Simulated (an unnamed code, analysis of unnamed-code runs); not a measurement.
# Charge state +1 of Al_H in AlH3 (R-3c), part 2 of 3

Wanted: the geometry of Al_H at charge +1 in AlH3 (R-3c), and the states that it brings. We take a cell of 64 host atoms with 1 H taken out and 1 Al put in.

unnamed code; plane-wave PAW DFT, r2SCAN; relaxation and single points of a defect supercell at fixed charge in a uniform background.

So far: Set-up; Geometry, r2SCAN.

### 3. Levels and charges at this geometry

Level of this step: plane-wave PAW DFT, r2SCAN; single point of a charged defect supercell on the structure relaxed with r2SCAN (unnamed code).

The relaxed structure is kept and the sampling changed to a 2×2×2 shifted mesh. This run also reports how far each state near the gap is spread, and the spin density at the nuclei.

The sampling is now a 2×2×2 shifted mesh.

Input file qp1_M1.point/input.yaml:

```yaml
crystal:
  checkpoint: "../qp1_M1.relax_smeared.run"
  host: checkpoint
total_charge: 1
basis:
  ecutwfc: 500
  xc_grid: 2
hamiltonian:
  xc: r2scan
kpoints:
  mp_grid: { grid: [2, 2, 2], shift: [0.5, 0.5, 0.5] }
magnetization:
  spin_polarized: true
  initial_magnetization: 1
  spin_locking: { lock_magnetization: hard }
scf:
  occupations: { method: fermi_dirac, width: 0.01 }
  max_iter: 100
output:
  forces: true
  eigenvalues: true
  charged_corrections:
    epsilon: [4.62, 4.62, 4.82]
    static_epsilon: [11.29, 11.29, 13.67]
    defect_position: [0.375, 0.55869, 0.69131]
  eigenstates: { localisation: true }
  populations: true
  efg: {}
  band_densities: [{ bands: [v1, v1] }, { bands: [c1, c1] }]
  write_density: true
  write_potential: true
  volumetric_format: npy
  elf: true
checkpoint:
  read: "../qp1_M1.relax_smeared.run"
  write: "../qp1_M1.point.run"
  compress: false
  write_wavefunctions: false
  write_every: 100000
```

The run is started by

```
$ dft run input.yaml --threads 4 --pin off --max-ram 7536MiB --backend cpu --events-out ev --progress --plain --runs-dir out
```

Numbers of over 12 decimals in the logs are rounded to 6 here.

The program printed:

```text
[...]
crystal.checkpoint: the structure is that of <dir>, a `relax` run, at its step 14: its result, under r2scan at a charge of 1 e; 64 atoms read, 0 with a starting moment; crystal.structure_sha256 for this input is
[...]
Crystal: 64 atoms, lattice volume = 533.723 Å³
Basis set: ecut = 500 eV, 13541 PW (Γ), exchange–correlation on 144×144×144 points (8 copies of the dense FFT grid, shifted against one another)
Bands: 113, of which v1, the nominal top of the filled ones, is band 49 counted from 1 (48 counted from 0)
Symmetry: 1 space group operations
[...]
k-points: 4 of 8 (time reversal used)
[...]
Stability of the state it starts from, as read at its close in the collinear treatment: not read, because the mixer in use, unlike msr1, does not test its closes by its own steps (another_mixer); its run was given moments
Starting moments: Σ|m| = 1 μB on 64 of 64 sites; this step starts from the density that it was given
[...]
SCF iter  11: F=-9941.404438 eV  HF=-9941.404438 eV  |F-HF|=1.82e-11  |Δ(HF+E_count)|=   5.16e-9  Δρ=2.49e-7 (↑2.49e-7 ↓2.25e-7)  dr2=7.07e-10  dr2_τ=8.43e-12  dr2_m=5.22e-11  M=1.000 μB ∫|m|=1.091 μB  ethr=8.97e-12  ⟨swp⟩=6.0  Hψ=2869  notcnv=0
SCF 1 converged in 11 iterations: F = -9941.404438 eV  dr2 = 7.07e-10
[...]
this state was not tested for a lower state beside it, because the mixer in use, unlike msr1, does not test its closes by its own steps (another_mixer; see scf.mixing.algorithm and scf.lower_state_search)
SCF converged after 11 iterations
Magnetization: 1.0000 μB (49.0000 up, 48.0000 down)
Absolute magnetization: 1.0919 μB (∫|ρ↑−ρ↓|, with the PAW one-centre terms)
[...]
Per-site moments (μB) at R_I (Å): [(0.010541, 0.693380), (0.00766509, 0.702061), (0.00247248, 0.726598), [... 61 left out ...]
Free energy (F): -9941.404438 eV
[...]
Internal energy: -9941.404418 eV  (E = F + TS)
E sigma→0 (E₀):  -9941.404428 eV
Entropy (-TS):   -0.000020 eV (-0.000 meV/atom)
Fermi energy:    4.890030 (↑ 5.085905, ↓ 3.618216) eV
[...]
--- Forces (eV/Å), atoms counted from 1 ---
  atom   1  Al     0.02342229     0.01712719    -0.01897982
  atom   2  Al    -0.01315911     0.03957047     0.00281574
  [... 10 atoms left out ...]
  atom  13  H     -0.07906913     0.02623807    -0.00551436
  [... 9 atoms left out ...]
  atom  23  H     -0.01739903     0.10039117    -0.11765513
  [... 1 atom left out ...]
  atom  25  Al    -0.00480136     0.00324872     0.00546515
  [... 1 atom left out ...]
  atom  27  H     -0.08550657    -0.02589980    -0.02498612
  atom  28  Al    -0.05239837     0.02126517    -0.16849901
  atom  29  H     -0.08619986     0.03102396     0.07741594
  [... 1 atom left out ...]
  atom  31  H      0.08301986     0.03741023     0.05930715
  atom  32  H      0.05247430    -0.00467968     0.01882421
  [... 10 atoms left out ...]
  atom  43  H      0.01498197    -0.06837123     0.05146128
  [... 14 atoms left out ...]
  atom  58  Al    -0.00072882    -0.00951280    -0.03819302
  [... 6 atoms left out ...]
  max |Σ_I F_I| component: 1.81e-4 eV/Å
--- PAW observables at the nuclei: V_zz in 10²¹ V/m², potentials from the cell's mean, atoms counted from 1 ---
  [... 24 lines on atoms farther from the defect left out ...]
  atom  13  H  V_zz =    -0.499468   η = 0.6293   by run symmetry: allowed
            electrostatic potential = -38.858382 V   contact ρ = 2.951251 e/Å³   contact ρ_s (e/Å³): all electrons -0.029175, valence -0.029582
  [... 18 lines on atoms farther from the defect left out ...]
  atom  23  H  V_zz =    +1.163578   η = 0.2113   by run symmetry: allowed
[...]
atom  25  Al V_zz =    +0.675433   η = 0.8059   by run symmetry: allowed
[...]
atom  27  H  V_zz =    +1.232619   η = 0.1541   by run symmetry: allowed
[...]
atom  28  Al V_zz =    -1.991886   η = 0.2906   by run symmetry: allowed
[...]
atom  29  H  V_zz =    +1.190543   η = 0.1671   by run symmetry: allowed
[...]
atom  31  H  V_zz =    +1.164970   η = 0.1897   by run symmetry: allowed
[...]
atom  32  H  V_zz =    +1.241318   η = 0.1189   by run symmetry: allowed
[...]
atom  43  H  V_zz =    +1.256436   η = 0.1014   by run symmetry: allowed
[...]
atom  58  Al V_zz =    +1.022219   η = 0.3116   by run symmetry: allowed
[...]
F Makov-Payne    = n/a  (the rows are of the electrons' constant alone; dft place-levels tells what screens the charge)
[...]
--- Band table (eV; the first three rows and the last of 8) ---
[...]
[... further k-points left out ...]
--- Löwdin populations: 64 sites ---
  site symbol       q [e]    m [muB]
     0     Al      2.1951     0.0667
     1     Al      2.1936     0.0425
  [... 10 atoms left out ...]
    12      H      1.1804    -0.0084
  [... 9 atoms left out ...]
    22      H      1.2288    -0.0007
  [... 1 atom left out ...]
    24     Al      2.3650     0.0727
  [... 1 atom left out ...]
    26      H      1.2423    -0.0008
    27     Al      2.4880     0.0199
    28      H      1.2371    -0.0012
  [... 1 atom left out ...]
    30      H      1.2324    -0.0020
    31      H      1.2253    -0.0026
  [... 10 atoms left out ...]
    42      H      1.2314    -0.0024
  [... 14 atoms left out ...]
    57     Al      2.3313     0.0789
  [... 6 atoms left out ...]
  spilling = 0.009902 (of n_electrons = 97.000000)
--- Band densities, each state counted as filled ---
  window                                       electrons  max residual (eV)  cut levels
  bands: [v1, v1]                    1.000000 + 1.000000             2.8e-4           0
  bands: [c1, c1]                    1.000000 + 1.000000             3.2e-4           0
```

The job ended after 65 s (4 threads of Arm Neoverse V2, shared host; peak memory 2.3 GiB).

Reading the cycles: dr2 is the Hartree energy of the density residual (eV), the measure of convergence; HF is the Harris–Foulkes estimate of the energy, which meets the free energy F at convergence.

Under r2SCAN at a 2×2×2 shifted mesh the largest force component on this structure is 0.17 eV/Å, so it isn't at rest in these settings.

From eigenstates.tsv, first k-point; energies on the run's zero. The participation number counts the atoms that a state is spread over, of 64; bands count from 0.

```
spin  band  energy (eV)  occupation  participation  largest share on  share
down    42        0.596        1.00           36.9               H43   0.06
down    43        0.654        1.00           35.5               H59   0.07
down    44        0.774        1.00           28.3               H36   0.10
down    45        1.053        1.00           28.1               H39   0.08
down    46        1.092        1.00           26.2               H46   0.08
down    47        2.388        1.00           12.2              Al28   0.21
down    48        4.771        0.00           46.6               Al9   0.04
down    49        5.237        0.00           42.8              Al28   0.07
down    50        5.543        0.00           55.8              Al25   0.03
down    51        5.636        0.00           58.2              Al18   0.03
down    52        5.895        0.00           51.4               H15   0.04
  up    43        0.632        1.00           34.9               H59   0.07
  up    44        0.751        1.00           28.1               H36   0.10
  up    45        1.030        1.00           28.3               H39   0.08
  up    46        1.073        1.00           26.1               H46   0.07
  up    47        2.312        1.00           12.6              Al28   0.21
  up    48        4.531        1.00           43.5               Al9   0.05
  up    49        5.163        0.00           43.2              Al28   0.07
  up    50        5.426        0.00           55.2              Al25   0.03
  up    51        5.549        0.00           57.4               H43   0.03
  up    52        5.766        0.00           51.6               H15   0.04
  up    53        6.332        0.00           54.5               Al1   0.03
```

Löwdin populations of the atoms near the centre, and their excess over far atoms of the same element, which can also hold differences between inequivalent host sites (the log counts sites from 0):

| atom | distance from the centre (Å) | electrons | excess |
| --- | --- | --- | --- |
| Al28 | 1.55 | 2.488 | 0.295 |
| Al25 | 1.62 | 2.365 | 0.172 |
| Al58 | 1.75 | 2.331 | 0.138 |
| H29 | 2.34 | 1.237 | -0.003 |
| H23 | 2.37 | 1.229 | -0.011 |
| H13 | 2.38 | 1.180 | -0.060 |
| H27 | 2.39 | 1.242 | 0.002 |
| H43 | 2.42 | 1.231 | -0.009 |

The atoms' spheres hold 0.25 of the 1 μB, none over 0.02 μB.

Isotropic hyperfine couplings from the contact spin densities (Fermi contact term with core polarisation, no dipolar part), the largest:

```csv
atom,isotope,distance from the centre (Å),contact spin density (e/Å³),A (MHz)
Al9,27Al,3.62,2.94,508.3
Al18,27Al,3.38,2.07,357.9
Al50,27Al,3.41,1.96,338.6
Al34,27Al,4.30,1.80,311.2
Al58,27Al,1.75,1.80,310.6
Al25,27Al,1.62,1.76,304.1
Al1,27Al,4.27,1.64,283.3
Al41,27Al,3.24,1.60,276.8
Al33,27Al,4.87,1.30,224.6
Al2,27Al,4.82,1.12,193.4
```

Spin density in the ab plane at fractional z = 0.689, through the centre, with atoms of Al and H within 0.45 Å of it.

Values in units of 1e-2 e/Å³, 13 rows by 16 columns, each cell a mean:
```
 0.1  0.0  0.1  0.1  0.0  0.2  0.4  0.3  0.1  0.1  0.3  0.2  0.0  0.1  0.2  0.2
 0.1  0.0  0.3  0.4  0.2  0.0  0.1  0.2  0.1  0.1  0.4  0.6  0.3  0.1  0.0  0.1
 0.0  0.0  0.2  0.5  0.4  0.4  0.1  0.0  0.1  0.0  0.2  0.3  0.3  0.3  0.1  0.0
 0.0  0.0  0.1  0.3  0.5  0.6  0.5  0.1  0.0  0.0  0.0  0.2  0.3  0.4  0.3  0.0
 0.0  0.0  0.0  0.0  0.2  0.5  0.5  0.2  0.0  0.0  0.0  0.0  0.1  0.2  0.2  0.1
 0.0  0.0  0.0  0.0 -0.1 -0.1  0.0  0.0  0.0  0.0  0.0  0.0  0.0  0.0 -0.1  0.0
 0.0  0.0  0.1  0.0  0.0  0.2  0.3  0.0 -0.1  0.1  0.1  0.0  0.0  0.0  0.1  0.0
 0.0  0.1  0.7  1.1  0.5  0.0  0.8  1.0  0.2  0.1  0.6  0.5  0.2  0.0  0.1  0.1
 0.1  0.0  0.5  1.5  2.3  1.1 -0.2  0.6  0.5  0.1  0.6  1.0  0.6  0.3  0.1  0.1
 0.0  0.0  0.0  0.4  0.9  2.1  0.7 -0.3  0.1  0.1  0.2  0.6  0.5  0.4  0.3  0.0
 0.0  0.0  0.0  0.0  0.2  0.9  1.1  0.2  0.0  0.0  0.0  0.1  0.4  0.4  0.3  0.1
 0.0  0.0  0.0  0.0  0.0  0.0  0.2  0.2  0.0  0.0  0.0  0.0  0.0  0.0  0.0  0.0
 0.0  0.0  0.0  0.0  0.1  0.2  0.2  0.0  0.0  0.0  0.0  0.0  0.0  0.1  0.1  0.1
```
Columns run along a (9.4 Å), rows up along b (9.4 Å). Atoms in or near the plane, at fractional coordinates: Al at (0.24, 0.24), H at (0.38, 0.04), H at (0.43, 0.31), Al at (0.26, 0.74), Al at (0.76, 0.26), H at (0.88, 0.07), Al at (0.75, 0.76), H at (0.88, 0.56), H at (0.94, 0.81).

Electrostatic potential energy in the ab plane at fractional z = 0.689, through the centre, with atoms of Al and H within 0.45 Å of it. With pseudopotentials it is smooth inside the atoms' cores, unlike the true potential.

Values in eV, 13 rows by 16 columns, each cell a mean:
```
  6   7   6   5   6   6   3   4   6   6   4   4   6   6   5   4
  6   5   1  -4  -2   4   5   5   5   4  -2  -8  -4   3   5   5
  7   6   1 -12 -13  -8   1   4   6   6  -1 -13 -12  -9  -2   3
  7   7   5  -4 -11 -13  -4   4   7   7   5  -4 -12 -13  -2   4
  7   8   7   6   1  -3   0   5   7   8   7   6   1  -4   1   6
  7   7   7   7   6   5   6   7   7   8   7   7   6  -4 -12   5
  6   7   6   6   4   1   1   5   7   7   6   6   7   5   0   4
  5   5   3   2   3   0  -3   0   4   5   3  -1   1   5   5   5
  6   4  -5 -12  -8   0  -3   0   4   5  -1 -13 -12  -5   3   5
  6   5  -3 -12  -9 -10  -2   1   5   6   3  -8 -10 -13  -4   3
  7   7   5  -4 -11 -12  -1   5   7   7   7   4  -4  -9  -3   4
  7   7   7   6   2  -5  -1   6   7   7   7   7   5  -6  -5   6
  7   7   7   7   6  -2 -12   3   7   7   7   7   7   1  -8   4
```
Columns run along a (9.4 Å; values clipped at the 3rd and 97th percentile), rows up along b (9.4 Å). Atoms in or near the plane, at fractional coordinates: Al at (0.24, 0.24), H at (0.38, 0.04), H at (0.43, 0.31), Al at (0.26, 0.74), Al at (0.76, 0.26), H at (0.88, 0.07), Al at (0.75, 0.76), H at (0.88, 0.56), H at (0.94, 0.81).

ELF in the ab plane at fractional z = 0.689, through the centre, with atoms of Al and H within 0.45 Å of it. It is the smooth field of the valence electrons, not physical close to the nuclei.

Values in units of 1e-1, 13 rows by 16 columns, each cell a mean:
```
 1.3  1.1  4.0  4.7  1.1  2.2  6.0  6.5  1.5  1.3  4.0  4.2  1.1  1.8  4.6  5.2
 1.0  3.2  4.3  3.0  2.0  4.6  5.3  2.6  0.9  2.7  4.2  2.5  2.5  7.0  7.2  3.5
 2.7  1.6  5.1  4.3  0.8  6.7  9.7  8.3  2.3  1.3  4.0  2.9  0.7  7.4  9.9  9.1
 4.8  0.4  1.2  2.5  1.5  2.4  7.3  8.7  5.0  0.5  1.0  1.5  1.8  3.0  6.3  8.4
 1.0  0.2  0.3  1.8  6.2  7.7  5.5  3.0  1.4  0.3  0.2  1.0  6.8  9.3  6.7  2.5
 0.9  0.8  1.8  1.3  5.6  9.2  9.2  5.3  0.8  1.3  2.4  0.7  4.6  9.8 10.0  7.9
 2.0  1.0  4.3  3.4  2.2  6.6  9.0  7.7  2.1  1.6  5.5  4.2  0.9  4.5  8.5  8.7
 1.0  1.6  2.6  3.3  2.3  4.3  6.8  6.2  2.5  1.7  3.2  4.0  2.0  2.9  3.4  2.5
 1.2  2.2  4.5  2.3  3.1  7.8  9.3  7.0  2.1  1.8  4.9  3.2  1.0  6.9  9.3  6.5
 4.1  0.8  2.2  1.1  0.5  5.4  9.1  9.2  4.0  0.6  2.0  2.8  0.5  2.7  8.6  9.4
 2.8  0.4  0.6  1.1  3.4  4.6  4.1  4.5  2.5  0.3  0.3  1.5  5.6  6.5  4.2  4.2
 0.4  0.5  0.5  0.9  7.3  9.9  8.7  3.4  0.4  0.8  0.8  0.7  7.1  9.9  9.4  4.5
 1.3  1.9  4.8  1.7  2.8  8.9 10.0  8.4  1.3  2.7  5.8  2.0  2.0  8.2  9.9  8.8
```
Columns run along a (9.4 Å), rows up along b (9.4 Å). Atoms in or near the plane, at fractional coordinates: Al at (0.24, 0.24), H at (0.38, 0.04), H at (0.43, 0.31), Al at (0.26, 0.74), Al at (0.76, 0.26), H at (0.88, 0.07), Al at (0.75, 0.76), H at (0.88, 0.56), H at (0.94, 0.81).

(Continued in part 3 of 3.)

[Logs are printed without paths, hosts, clocks, repeated set-up lines and the standing remarks that a program may print on its own settings, such as how far it seeks lower states.]

[Hosts, paths, dates, database ids (printed as entryN), source tags and the programs' standing remarks are cut or masked in the printed files.]

[A defect's name tells the site on which it was built; relaxed atoms can leave that site.]

[For some hosts the program warned that the k-mesh of the response run may be too coarse for force constants and the static dielectric constant; such warnings are not shown here.]
